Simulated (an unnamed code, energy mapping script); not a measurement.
# Spin model of MnS2 monolayer from collinear orders (0.1 holes a magnetic atom)

Wanted: the magnetic order of MnS2 monolayer, its couplings and an estimate of its ordering temperature, by PBE+U (3.4 eV).

Calculated with the unnamed code; PBE with U = 3.4 eV on Mn d, ortho-atomic projectors; plane waves, U on orthogonalised atomic orbitals unless named otherwise, collinear spin, no spin–orbit coupling.

Report form: the programs' logs are mostly left out.

### 1. Starting point

The cell holds 3 atoms: 1 Mn and 2 S. Cell: a = 3.362 Å, b = 3.362 Å, c = 17.614 Å, α = 90.0°, β = 90.0°, γ = 120.0°. It derives from MnS2. one layer cut from the bulk crystal, unrelaxed, 15 A of vacuum. Vacuum lies along c.

The cell comes from a database of computed structures, and need not be the one that the compound takes in experiment.

This cell differs from the given one by: 0.1 holes a magnetic atom. The charge is balanced by a uniform background.

The U corrects the self-interaction that lets semilocal functionals spread d and f electrons too far. Its value here is typed, not computed.

### 2. Seed run in the crystal's own cell

A corrected shell can settle in several orbital fillings. One parallel run, with an occupation width a fifth wider than the orders use, therefore is to supply the occupation matrices. All orders start from them.

input.yaml

```yaml
crystal:
  lattice:
    - [3.362157862, 0.0, 0.0]
    - [-1.681078931, 2.91171412, 0.0]
    - [0.0, 0.0, 17.614128]
  atoms:
    - { symbol: Mn, position: [0.0, 0.0, 0.5], spin: 4.5 }
    - { symbol: S, position: [0.333333333, 0.666666667, 0.574205] }
    - { symbol: S, position: [0.666666667, 0.333333333, 0.425795] }
magnetization:
  spin_polarized: true
total_charge: 0.1
kpoints:
  mp_grid: { grid: [12, 12, 1] }
hamiltonian:
  xc: pbe
  hubbard:
    sites: [{ species: Mn, l: d, u_eff: 3.4 }]
    projectors: ortho-atomic
scf:
  occupations: { method: fermi_dirac, width: 0.084 }
output:
  eigenvalues: true
```

Launch:

```console
$ dft run input.yaml --threads 4 --pin off --max-ram 8192MiB --backend cpu --events-out ev --progress --plain --runs-dir out
```

The job ended after 2.6 s (4 threads of Arm Neoverse V2, shared host; peak memory 0.52 GiB).

This step gave:

* final state: ferromagnetic
* electrons in the corrected shells: 5.478 e
* largest moment: 3.283 μB

### 3. Order 1: parallel, cell A of 6 atoms

The parallel order is the zero of energy for this cell and mesh.

input.yaml

```yaml
crystal:
  lattice:
    - [3.362157862, 0.0, 0.0]
    - [-3.362157862, 5.82342824, 0.0]
    - [0.0, 0.0, 17.614128]
  atoms:
    - { symbol: Mn, position: [0.0, 0.0, 0.5], spin: 4.5 }
    - { symbol: Mn, position: [0.0, 0.5, 0.5], spin: 4.5 }
    - { symbol: S, position: [0.333333333, 0.333333334, 0.574205] }
    - { symbol: S, position: [0.333333333, 0.833333333, 0.574205] }
    - { symbol: S, position: [0.666666667, 0.166666666, 0.425795] }
    - { symbol: S, position: [0.666666667, 0.666666667, 0.425795] }
magnetization:
  spin_polarized: true
total_charge: 0.2
kpoints:
  mp_grid: { grid: [12, 6, 1] }
hamiltonian:
  xc: pbe
  hubbard:
    sites:
      - { species: Mn, l: d, u_eff: 3.4 }
      - { site: 0, l: d, u_eff: 3.4, starting_ns: [{ spin: up, occupation_matrix: mn1_major }, { spin: down, occupation_matrix: mn1_minor }] }
      - { site: 1, l: d, u_eff: 3.4, starting_ns: [{ spin: up, occupation_matrix: mn1_major }, { spin: down, occupation_matrix: mn1_minor }] }
    projectors: ortho-atomic
    occupation_matrices:
      mn1_major:
        matrix:
          - [0.991, 0.0, 0.0, 0.0, 0.0]
          - [0.0, 0.837, 0.0, 0.0, -0.107]
          - [0.0, 0.0, 0.837, -0.107, 0.0]
          - [0.0, 0.0, -0.107, 0.918, 0.0]
          - [0.0, -0.107, 0.0, 0.0, 0.918]
      mn1_minor:
        matrix:
          - [0.071, 0.0, 0.0, 0.0, 0.0]
          - [0.0, 0.275, 0.0, 0.0, 0.14]
          - [0.0, 0.0, 0.275, 0.14, 0.0]
          - [0.0, 0.0, 0.14, 0.179, 0.0]
          - [0.0, 0.14, 0.0, 0.0, 0.179]
scf:
  occupations: { method: fermi_dirac, width: 0.07 }
output:
  eigenvalues: true
```

Elapsed: 14 s, on 4 threads; peak memory 1.1 GiB; 53 s of CPU time.

Spin moment in the sphere by atom:

```tsv
atom	spin moment in the sphere (μB)
Mn1	3.28
Mn2	3.28
S3	-0.23
S4	-0.23
S5	-0.23
S6	-0.23
```

The run ends ferromagnetic.

### 4. Order 2: compensated +−, cell A of 6 atoms

This order reverses 4 of the 6 neighbours at 3.36 Å, 4 of the 6 neighbours at 5.82 Å and 0 of the 6 neighbours at 6.72 Å, counted for an average magnetic atom.

Changes to input.yaml since step 3:

```diff
@@ -7,3 +7,3 @@
     - { symbol: Mn, position: [0.0, 0.0, 0.5], spin: 4.5 }
-    - { symbol: Mn, position: [0.0, 0.5, 0.5], spin: 4.5 }
+    - { symbol: Mn, position: [0.0, 0.5, 0.5], spin: -4.5 }
     - { symbol: S, position: [0.333333333, 0.333333334, 0.574205] }
@@ -23,3 +23,3 @@
       - { site: 0, l: d, u_eff: 3.4, starting_ns: [{ spin: up, occupation_matrix: mn1_major }, { spin: down, occupation_matrix: mn1_minor }] }
-      - { site: 1, l: d, u_eff: 3.4, starting_ns: [{ spin: up, occupation_matrix: mn1_major }, { spin: down, occupation_matrix: mn1_minor }] }
+      - { site: 1, l: d, u_eff: 3.4, starting_ns: [{ spin: up, occupation_matrix: mn1_minor }, { spin: down, occupation_matrix: mn1_major }] }
     projectors: ortho-atomic
```

Elapsed: 15 s, on 4 threads; peak memory 1.1 GiB; 58 s of CPU time.

Spin moment in the sphere by atom:

```tsv
atom	spin moment in the sphere (μB)
Mn1	3.17
Mn2	-3.17
S3	0.07
S4	-0.07
S5	-0.07
S6	0.07
```

The run ends antiferromagnetic, 83.50 meV a magnetic atom above the parallel order of its cell (energies taken at zero occupation width, not the printed F).

### 5. Run 3 (parallel; cell B, 9 atoms)

A new cell needs its own zero of energy.

input.yaml

```yaml
crystal:
  lattice:
    - [0.0, 5.82342824, 0.0]
    - [-5.043236793, 8.73514236, 0.0]
    - [0.0, 0.0, 17.614128]
  atoms:
    - { symbol: Mn, position: [0.0, 0.0, 0.5], spin: 4.5 }
    - { symbol: Mn, position: [0.0, 0.333333333, 0.5], spin: 4.5 }
    - { symbol: Mn, position: [0.0, 0.666666667, 0.5], spin: 4.5 }
    - { symbol: S, position: [0.333333333, 0.0, 0.574205] }
    - { symbol: S, position: [0.333333333, 0.333333334, 0.574205] }
    - { symbol: S, position: [0.333333333, 0.666666667, 0.574205] }
    - { symbol: S, position: [0.666666667, 0.666666666, 0.425795] }
    - { symbol: S, position: [0.666666667, 0.0, 0.425795] }
    - { symbol: S, position: [0.666666667, 0.333333333, 0.425795] }
magnetization:
  spin_polarized: true
total_charge: 0.3
kpoints:
  mp_grid: { grid: [12, 12, 1] }
hamiltonian:
  xc: pbe
  hubbard:
    sites:
      - { species: Mn, l: d, u_eff: 3.4 }
      - { site: 0, l: d, u_eff: 3.4, starting_ns: [{ spin: up, occupation_matrix: mn1_major }, { spin: down, occupation_matrix: mn1_minor }] }
      - { site: 1, l: d, u_eff: 3.4, starting_ns: [{ spin: up, occupation_matrix: mn1_major }, { spin: down, occupation_matrix: mn1_minor }] }
      - { site: 2, l: d, u_eff: 3.4, starting_ns: [{ spin: up, occupation_matrix: mn1_major }, { spin: down, occupation_matrix: mn1_minor }] }
    projectors: ortho-atomic
    occupation_matrices:
      mn1_major:
        matrix:
          - [0.991, 0.0, 0.0, 0.0, 0.0]
          - [0.0, 0.837, 0.0, 0.0, -0.107]
          - [0.0, 0.0, 0.837, -0.107, 0.0]
          - [0.0, 0.0, -0.107, 0.918, 0.0]
          - [0.0, -0.107, 0.0, 0.0, 0.918]
      mn1_minor:
        matrix:
          - [0.071, 0.0, 0.0, 0.0, 0.0]
          - [0.0, 0.275, 0.0, 0.0, 0.14]
          - [0.0, 0.0, 0.275, 0.14, 0.0]
          - [0.0, 0.0, 0.14, 0.179, 0.0]
          - [0.0, 0.14, 0.0, 0.0, 0.179]
scf:
  occupations: { method: fermi_dirac, width: 0.07 }
output:
  eigenvalues: true
```

Wall time 28 s (4 threads); peak memory 1.8 GiB.

The run ends ferromagnetic. For each magnetic atom its energy differs from the parallel run of the first cell by -1.13 meV, an error that one common reference would have brought in.

### 6. Order 4: uncompensated ++−, cell B of 9 atoms

This order reverses 4 of the 6 neighbours at 3.36 Å, 0 of the 6 neighbours at 5.82 Å and 4 of the 6 neighbours at 6.72 Å, counted for an average magnetic atom.

Changes to input.yaml since step 5:

```diff
@@ -8,3 +8,3 @@
     - { symbol: Mn, position: [0.0, 0.333333333, 0.5], spin: 4.5 }
-    - { symbol: Mn, position: [0.0, 0.666666667, 0.5], spin: 4.5 }
+    - { symbol: Mn, position: [0.0, 0.666666667, 0.5], spin: -4.5 }
     - { symbol: S, position: [0.333333333, 0.0, 0.574205] }
@@ -27,3 +27,3 @@
       - { site: 1, l: d, u_eff: 3.4, starting_ns: [{ spin: up, occupation_matrix: mn1_major }, { spin: down, occupation_matrix: mn1_minor }] }
-      - { site: 2, l: d, u_eff: 3.4, starting_ns: [{ spin: up, occupation_matrix: mn1_major }, { spin: down, occupation_matrix: mn1_minor }] }
+      - { site: 2, l: d, u_eff: 3.4, starting_ns: [{ spin: up, occupation_matrix: mn1_minor }, { spin: down, occupation_matrix: mn1_major }] }
     projectors: ortho-atomic
```

It took 34 s on 4 threads; peak memory 1.9 GiB; 2.2 min of CPU time.

The run ends ferrimagnetic, 64.68 meV a magnetic atom above the parallel order of its cell (energies taken at zero occupation width, not the printed F).

### 7. Run 5 (parallel; cell C, 9 atoms)

The parallel order again, as the reference for this cell.

This run holds the same structure in another cell (a 5.823 → 3.362 Å, γ 30.0 → 120.0°).

input.yaml

```yaml
crystal:
  lattice:
    - [3.362157862, 0.0, 0.0]
    - [-5.043236793, 8.73514236, 0.0]
    - [0.0, 0.0, 17.614128]
  atoms:
    - { symbol: Mn, position: [0.0, 0.0, 0.5], spin: 4.5 }
    - { symbol: Mn, position: [0.0, 0.333333333, 0.5], spin: 4.5 }
    - { symbol: Mn, position: [0.0, 0.666666667, 0.5], spin: 4.5 }
    - { symbol: S, position: [0.333333333, 0.222222222, 0.574205] }
    - { symbol: S, position: [0.333333333, 0.555555556, 0.574205] }
    - { symbol: S, position: [0.333333333, 0.888888889, 0.574205] }
    - { symbol: S, position: [0.666666667, 0.111111111, 0.425795] }
    - { symbol: S, position: [0.666666667, 0.444444444, 0.425795] }
    - { symbol: S, position: [0.666666667, 0.777777778, 0.425795] }
magnetization:
  spin_polarized: true
total_charge: 0.3
kpoints:
  mp_grid: { grid: [12, 4, 1] }
hamiltonian:
  xc: pbe
  hubbard:
    sites:
      - { species: Mn, l: d, u_eff: 3.4 }
      - { site: 0, l: d, u_eff: 3.4, starting_ns: [{ spin: up, occupation_matrix: mn1_major }, { spin: down, occupation_matrix: mn1_minor }] }
      - { site: 1, l: d, u_eff: 3.4, starting_ns: [{ spin: up, occupation_matrix: mn1_major }, { spin: down, occupation_matrix: mn1_minor }] }
      - { site: 2, l: d, u_eff: 3.4, starting_ns: [{ spin: up, occupation_matrix: mn1_major }, { spin: down, occupation_matrix: mn1_minor }] }
    projectors: ortho-atomic
    occupation_matrices:
      mn1_major:
        matrix:
          - [0.991, 0.0, 0.0, 0.0, 0.0]
          - [0.0, 0.837, 0.0, 0.0, -0.107]
          - [0.0, 0.0, 0.837, -0.107, 0.0]
          - [0.0, 0.0, -0.107, 0.918, 0.0]
          - [0.0, -0.107, 0.0, 0.0, 0.918]
      mn1_minor:
        matrix:
          - [0.071, 0.0, 0.0, 0.0, 0.0]
          - [0.0, 0.275, 0.0, 0.0, 0.14]
          - [0.0, 0.0, 0.275, 0.14, 0.0]
          - [0.0, 0.0, 0.14, 0.179, 0.0]
          - [0.0, 0.14, 0.0, 0.0, 0.179]
scf:
  occupations: { method: fermi_dirac, width: 0.07 }
output:
  eigenvalues: true
```

The job ended after 25 s (4 threads; peak memory 1.6 GiB).

The run ends ferromagnetic. For each magnetic atom its energy differs from the parallel run of the first cell by 0.00 meV, an error that one common reference would have brought in.

### 8. Uncompensated ++− start in cell C (9 atoms)

This order reverses 2.67 of the 6 neighbours at 3.36 Å, 4 of the 6 neighbours at 5.82 Å and 2.67 of the 6 neighbours at 6.72 Å, counted for an average magnetic atom.

Changes to input.yaml since step 7:

```diff
@@ -8,3 +8,3 @@
     - { symbol: Mn, position: [0.0, 0.333333333, 0.5], spin: 4.5 }
-    - { symbol: Mn, position: [0.0, 0.666666667, 0.5], spin: 4.5 }
+    - { symbol: Mn, position: [0.0, 0.666666667, 0.5], spin: -4.5 }
     - { symbol: S, position: [0.333333333, 0.222222222, 0.574205] }
@@ -27,3 +27,3 @@
       - { site: 1, l: d, u_eff: 3.4, starting_ns: [{ spin: up, occupation_matrix: mn1_major }, { spin: down, occupation_matrix: mn1_minor }] }
-      - { site: 2, l: d, u_eff: 3.4, starting_ns: [{ spin: up, occupation_matrix: mn1_major }, { spin: down, occupation_matrix: mn1_minor }] }
+      - { site: 2, l: d, u_eff: 3.4, starting_ns: [{ spin: up, occupation_matrix: mn1_minor }, { spin: down, occupation_matrix: mn1_major }] }
     projectors: ortho-atomic
```

The job ended after 29 s (4 threads; peak memory 1.7 GiB).

The run ends ferrimagnetic, 49.45 meV a magnetic atom above the parallel order of its cell (energies taken at zero occupation width, not the printed F).

### 9. Parallel start in cell D (12 atoms)

input.yaml

```yaml
crystal:
  lattice:
    - [3.362157862, 0.0, 0.0]
    - [-6.724315724, 11.64685648, 0.0]
    - [0.0, 0.0, 17.614128]
  atoms:
    - { symbol: Mn, position: [0.0, 0.0, 0.5], spin: 4.5 }
    - { symbol: Mn, position: [0.0, 0.25, 0.5], spin: 4.5 }
    - { symbol: Mn, position: [0.0, 0.5, 0.5], spin: 4.5 }
    - { symbol: Mn, position: [0.0, 0.75, 0.5], spin: 4.5 }
    - { symbol: S, position: [0.333333333, 0.166666667, 0.574205] }
    - { symbol: S, position: [0.333333333, 0.416666667, 0.574205] }
    - { symbol: S, position: [0.333333333, 0.666666667, 0.574205] }
    - { symbol: S, position: [0.333333333, 0.916666667, 0.574205] }
    - { symbol: S, position: [0.666666667, 0.083333333, 0.425795] }
    - { symbol: S, position: [0.666666667, 0.333333333, 0.425795] }
    - { symbol: S, position: [0.666666667, 0.583333333, 0.425795] }
    - { symbol: S, position: [0.666666667, 0.833333333, 0.425795] }
magnetization:
  spin_polarized: true
total_charge: 0.4
kpoints:
  mp_grid: { grid: [12, 3, 1] }
hamiltonian:
  xc: pbe
  hubbard:
    sites:
      - { species: Mn, l: d, u_eff: 3.4 }
      - { site: 0, l: d, u_eff: 3.4, starting_ns: [{ spin: up, occupation_matrix: mn1_major }, { spin: down, occupation_matrix: mn1_minor }] }
      - { site: 1, l: d, u_eff: 3.4, starting_ns: [{ spin: up, occupation_matrix: mn1_major }, { spin: down, occupation_matrix: mn1_minor }] }
      - { site: 2, l: d, u_eff: 3.4, starting_ns: [{ spin: up, occupation_matrix: mn1_major }, { spin: down, occupation_matrix: mn1_minor }] }
      - { site: 3, l: d, u_eff: 3.4, starting_ns: [{ spin: up, occupation_matrix: mn1_major }, { spin: down, occupation_matrix: mn1_minor }] }
    projectors: ortho-atomic
    occupation_matrices:
      mn1_major:
        matrix:
          - [0.991, 0.0, 0.0, 0.0, 0.0]
          - [0.0, 0.837, 0.0, 0.0, -0.107]
          - [0.0, 0.0, 0.837, -0.107, 0.0]
          - [0.0, 0.0, -0.107, 0.918, 0.0]
          - [0.0, -0.107, 0.0, 0.0, 0.918]
      mn1_minor:
        matrix:
          - [0.071, 0.0, 0.0, 0.0, 0.0]
          - [0.0, 0.275, 0.0, 0.0, 0.14]
          - [0.0, 0.0, 0.275, 0.14, 0.0]
          - [0.0, 0.0, 0.14, 0.179, 0.0]
          - [0.0, 0.14, 0.0, 0.0, 0.179]
scf:
  occupations: { method: fermi_dirac, width: 0.07 }
output:
  eigenvalues: true
```

Run time: 28 s. Hardware: 4 threads; peak memory 2.3 GiB; 1.8 min of CPU time.

The run ends ferromagnetic. For each magnetic atom its energy differs from the parallel run of the first cell by 0.00 meV, an error that one common reference would have brought in.

[end of part 1 of 2]

[Logs and program files are shortened in this print: banners, set-up blocks, solver, clock and traceback lines can be left out without a mark of their own.]

[Logs are printed without paths, hosts, clocks, repeated set-up lines and the standing remarks that a program may print on its own settings, such as how far it seeks lower states.]

[Hosts, paths, dates, database ids (printed as entryN), source tags and the programs' standing remarks are cut or masked in the printed files.]

[Where a cell is said to come from a database of computed structures, the database is the Materials Project.]
